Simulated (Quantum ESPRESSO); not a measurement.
# Collinear magnetic orders of NdPd3 with Quantum ESPRESSO

Aim: find out which collinear order of NdPd3 costs least.

Program: Quantum ESPRESSO 7.5. Level of theory: PBE with U = 3.6 eV on Nd f (atomic projectors); plane waves with SSSP 1.3 efficiency PBE potentials, no spin-orbit coupling. Results are calculated unless marked as measured.

## 1. Starting point

The structure is cubic, space group Pm-3m (No. 221). The conventional cell has a = 4.125 Å, b = 4.125 Å, c = 4.125 Å, α = 90.00°, β = 90.00°, γ = 90.00°. Nearest to Nd lie 12 Pd at 2.92 Å. Nearest to Pd lie 4 Nd at 2.92 Å and 8 Pd at 2.92 Å. Farther neighbours are not listed.

The cell comes from the Crystallography Open Database.

The settings of this session are cheaper than careful work needs (see the inputs), so it shows what such settings give, not the properties of the crystal.

## 2. Run 1, typed as ferro +

The signs are those of the starting moments on the seeded atoms, the atoms that are given a moment.

pw.in

```
&CONTROL
  calculation = 'scf'
  prefix = 'pwscf'
  outdir = './tmp'
  pseudo_dir = './pseudo'
  disk_io = 'nowf'
/
&SYSTEM
  ibrav = 0
  celldm(1) = 8
  nat = 4
  ntyp = 2
  ecutwfc = 60
  ecutrho = 400
  nbnd = 45
  occupations = 'smearing'
  smearing = 'fd'
  degauss = 0.00367493
  nspin = 2
  starting_magnetization(1) = 0.2143
  starting_magnetization(2) = 0
/
&ELECTRONS
  conv_thr = 8d-09
  electron_maxstep = 150
  mixing_beta = 0.3
/
ATOMIC_SPECIES
Nd    144.2420 Nd.paw.z_14.atompaw.wentzcovitch.v1.2.upf
Pd    106.4200 Pd_ONCV_PBE-1.0.oncvpsp.upf
CELL_PARAMETERS alat
   0.9743900330102    0.0000000000000    0.0000000000000
   0.0000000000000    0.9743900330102    0.0000000000000
   0.0000000000000    0.0000000000000    0.9743900330102
ATOMIC_POSITIONS crystal
Nd      0.0000000000    0.0000000000    0.0000000000
Pd      0.0000000000    0.5000000000    0.5000000000
Pd      0.5000000000    0.0000000000    0.5000000000
Pd      0.5000000000    0.5000000000    0.0000000000
K_POINTS automatic
4 4 4 0 0 0
HUBBARD {atomic}
U Nd-4f 3.6000
```

Command:

```sh
$ OMP_NUM_THREADS=1 mpirun -n 4 pw.x -nk 4 -in pw.in > pw.out
```

The program printed:

```text
Program PWSCF v.7.5 starts

     file Nd.paw.z_14.atompaw.wentzcovitch.v1.2.upf: wavefunction(s)  6S 0P 5D 0D 0F renormalized
     Message from routine setup:
     using ibrav=0 with symmetry is DISCOURAGED, use correct ibrav instead

     K-points division:     npool     =       4
     Subspace diagonalization in iterative solution of the eigenvalue problem:

     G-vector sticks info
     --------------------
     sticks:   dense  smooth     PW     G-vecs:    dense   smooth      PW
     Sum        1933    1161    349                63989    29711    4801

     Using Slab Decomposition

     bravais-lattice index     =            0
     lattice parameter (alat)  =       8.0000  a.u.
     unit-cell volume          =     473.6619 (a.u.)^3
     number of atoms/cell      =            4
     number of atomic types    =            2
     number of electrons       =        68.00
     number of Kohn-Sham states=           45
     kinetic-energy cutoff     =      60.0000  Ry
     charge density cutoff     =     400.0000  Ry
     scf convergence threshold =      8.0E-09
     mixing beta               =       0.3000
     number of iterations used =            8  plain     mixing
     Exchange-correlation= PBE
                           (   1   4   3   4   0   0   0)
     Hubbard projectors: atomic
     Hubbard parameters of DFT+U (Dudarev formulation) in eV:
     U(Nd-4f) =  3.6000

     Internal variables: lda_plus_u =T, lda_plus_u_kind = 0

     Internal variables: orbital_resolved =F, hub_pot_fix =F, apply_U = F

     celldm(1)=   8.000000  celldm(2)=   0.000000  celldm(3)=   0.000000
     celldm(4)=   0.000000  celldm(5)=   0.000000  celldm(6)=   0.000000

     crystal axes: (cart. coord. in units of alat)
               a(1) = (   0.974390   0.000000   0.000000 )
               a(2) = (   0.000000   0.974390   0.000000 )
               a(3) = (   0.000000   0.000000   0.974390 )

     reciprocal axes: (cart. coord. in units 2 pi/alat)
               b(1) = (  1.026283  0.000000  0.000000 )
               b(2) = (  0.000000  1.026283  0.000000 )
               b(3) = (  0.000000  0.000000  1.026283 )

     PseudoPot. # 1 for Nd read from file:
     Nd.paw.z_14.atompaw.wentzcovitch.v1.2.upf
     Pseudo is Projector augmented-wave + core cor, Zval = 14.0
     Generated using ATOMPAW code
     Shape of augmentation charge: BESSEL
     Using radial grid of 1105 points,  8 beta functions with:
                l(1) =   0
                l(2) =   0
                l(3) =   1
                l(4) =   1
                l(5) =   2
                l(6) =   2
                l(7) =   3
                l(8) =   3
     Q(r) pseudized with 0 coefficients

     PseudoPot. # 2 for Pd read from file:
     Pd_ONCV_PBE-1.0.oncvpsp.upf
     Pseudo is Norm-conserving, Zval = 18.0
     Generated using ONCVPSP code by D. R. Hamann
     Using radial grid of 1410 points,  6 beta functions with:
                l(1) =   0
                l(2) =   0
                l(3) =   1
                l(4) =   1
                l(5) =   2
                l(6) =   2

     atomic species   valence    mass     pseudopotential
     Nd               14.00   144.24200     Nd( 1.00)
     Pd               18.00   106.42000     Pd( 1.00)

     Starting magnetic structure
     atomic species   magnetization
     Nd              0.214
     Pd              0.000

     48 Sym. Ops., with inversion, found

   Cartesian axes

     site n.     atom                  positions (alat units)
         1        Nd     tau(   1) = (   0.0000000   0.0000000   0.0000000  )
         2        Pd     tau(   2) = (   0.0000000   0.4871950   0.4871950  )
         3        Pd     tau(   3) = (   0.4871950   0.0000000   0.4871950  )
         4        Pd     tau(   4) = (   0.4871950   0.4871950   0.0000000  )

     number of k points=    10  Fermi-Dirac smearing, width (Ry)=  0.0037
                       cart. coord. in units 2pi/alat
        k(    1) = (   0.0000000   0.0000000   0.0000000), wk =   0.0156250
        k(    2) = (   0.0000000   0.0000000   0.2565708), wk =   0.0937500
        k(    3) = (   0.0000000   0.0000000  -0.5131415), wk =   0.0468750
        k(    4) = (   0.0000000   0.2565708   0.2565708), wk =   0.1875000
        k(    5) = (   0.0000000   0.2565708  -0.5131415), wk =   0.1875000
        [... 5 further k-points ...]

     Dense  grid:    63989 G-vectors     FFT dimensions: (  50,  50,  50)

     Smooth grid:    29711 G-vectors     FFT dimensions: (  40,  40,  40)

     Generating pointlists ...
     new r_m :   0.2842 (alat units)  2.2737 (a.u.) for type    1
     new r_m :   0.2842 (alat units)  2.2737 (a.u.) for type    2

     Initial potential from superposition of free atoms

     starting charge      67.9928, renormalised to      68.0000

     STARTING HUBBARD OCCUPATIONS:

     =================== HUBBARD OCCUPATIONS ===================
     ------------------------ ATOM    1 ------------------------
     Tr[ns(  1)] (up, down, total) =   3.00000  0.00000  3.00000
     Atomic magnetic moment for atom   1 =   3.00000
     [... lines left out ...]
     Number of occupied Hubbard levels =    3.0000

     Atomic wfc used for Hubbard projectors are NOT orthogonalized

     Starting wfcs are   62 randomized atomic wfcs
     Checking if some PAW data can be deallocated...

     Self-consistent Calculation

     iteration #  1     ecut=    60.00 Ry     beta= 0.30
     Davidson diagonalization with overlap
     ethr =  1.00E-02,  avg # of iterations =  3.2

     =================== HUBBARD OCCUPATIONS ===================
     ------------------------ ATOM    1 ------------------------
     Tr[ns(  1)] (up, down, total) =   2.29552  0.08876  2.38428
     Atomic magnetic moment for atom   1 =   2.20676
     [... lines left out ...]
     Number of occupied Hubbard levels =    2.3843

     total energy              =   -1296.46925327 Ry
     estimated scf accuracy    <       1.01185455 Ry

     total magnetization       =     2.21 Bohr mag/cell
     absolute magnetization    =     2.49 Bohr mag/cell

     iteration #  2     ecut=    60.00 Ry     beta= 0.30
     Davidson diagonalization with overlap
     ethr =  1.49E-03,  avg # of iterations =  3.0

     total energy              =   -1293.74803009 Ry
     estimated scf accuracy    <      68.46275639 Ry

     total magnetization       =     1.72 Bohr mag/cell
     absolute magnetization    =     1.80 Bohr mag/cell

     iteration #  3     ecut=    60.00 Ry     beta= 0.30
     Davidson diagonalization with overlap
     ethr =  1.49E-03,  avg # of iterations =  2.4

     total energy              =   -1296.99810310 Ry
     estimated scf accuracy    <       0.74361722 Ry

     total magnetization       =     2.08 Bohr mag/cell
     absolute magnetization    =     2.40 Bohr mag/cell

     [... further iterations left out ...]

     iteration # 18     ecut=    60.00 Ry     beta= 0.30
     Davidson diagonalization with overlap
     ethr =  1.22E-09,  avg # of iterations =  2.4

     total energy              =   -1297.18096603 Ry
     estimated scf accuracy    <       0.00000055 Ry

     total magnetization       =     3.09 Bohr mag/cell
     absolute magnetization    =     3.17 Bohr mag/cell

     iteration # 19     ecut=    60.00 Ry     beta= 0.30
     Davidson diagonalization with overlap
     ethr =  8.03E-10,  avg # of iterations =  3.0

     total energy              =   -1297.18096623 Ry
     estimated scf accuracy    <       0.00000024 Ry

     total magnetization       =     3.09 Bohr mag/cell
     absolute magnetization    =     3.18 Bohr mag/cell

     iteration # 20     ecut=    60.00 Ry     beta= 0.30
     Davidson diagonalization with overlap
     ethr =  3.46E-10,  avg # of iterations =  2.1

     total energy              =   -1297.18096626 Ry
     estimated scf accuracy    <       0.00000003 Ry

     total magnetization       =     3.09 Bohr mag/cell
     absolute magnetization    =     3.18 Bohr mag/cell

     iteration # 21     ecut=    60.00 Ry     beta= 0.30
     Davidson diagonalization with overlap
     ethr =  4.43E-11,  avg # of iterations =  2.6

     Magnetic moment per site  (integrated on atomic sphere of radius R)
     atom   1 (R=0.284)  charge= 11.2795  magn=  2.9904
     atom   2 (R=0.284)  charge= 16.9224  magn= -0.0045
     atom   3 (R=0.284)  charge= 16.9224  magn= -0.0045
     atom   4 (R=0.284)  charge= 16.9224  magn= -0.0045

     End of self-consistent calculation

     =================== HUBBARD OCCUPATIONS ===================
     ------------------------ ATOM    1 ------------------------
     Tr[ns(  1)] (up, down, total) =   3.08699  0.11068  3.19766
     Atomic magnetic moment for atom   1 =   2.97631
     [... lines left out ...]
     Number of occupied Hubbard levels =    3.1977

     [... lines left out ...]
     the Fermi energy is    18.7620 ev

!    total energy              =   -1297.18096625 Ry
     estimated scf accuracy    <          7.3E-09 Ry
     smearing contrib. (-TS)   =      -0.00072286 Ry
     internal energy E=F+TS    =   -1297.18024340 Ry

     The total energy is F=E-TS. E is the sum of the following terms:
     one-electron contribution =    -282.10655466 Ry
     hartree contribution      =     186.95625081 Ry
     xc contribution           =     -88.90335487 Ry
     ewald contribution        =    -683.39649532 Ry
     Hubbard energy            =       0.02670442 Ry
     one-center paw contrib.   =    -429.75679378 Ry

     total magnetization       =     3.09 Bohr mag/cell
     absolute magnetization    =     3.18 Bohr mag/cell

     convergence has been achieved in  21 iterations

=------------------------------------------------------------------------------=
   JOB DONE.
=------------------------------------------------------------------------------=
```

It took 49 s on 4 MPI ranks of AMD EPYC 9R14 (Zen 4), shared host; peak memory 1 GiB; 3.3 min of CPU time.

Spin moment in the atom's sphere by atom:

| atom | spin moment in the atom's sphere (μB) |
| --- | --- |
| Nd1 | 2.99 |
| Pd2 | 0.00 |
| Pd3 | 0.00 |
| Pd4 | 0.00 |

This step gave:

| Property | Result |
| --- | --- |
| smearing term TS | 0.009835 eV |
| magnetization | 3.089 μB |
| absolute magnetization | 3.178 μB |
| final state | ferromagnetic |

[end of part 1 of 3]

[Logs and program files are shortened in this print: banners, set-up blocks, solver, clock and traceback lines can be left out without a mark of their own.]

[Logs are printed without paths, hosts, clocks, repeated set-up lines and the standing remarks that a program may print on its own settings, such as how far it seeks lower states.]

[Hosts, paths, dates, database ids (printed as entryN), source tags and the programs' standing remarks are cut or masked in the printed files.]

[Where a cell is said to come from a database of computed structures, the database is the Materials Project.]
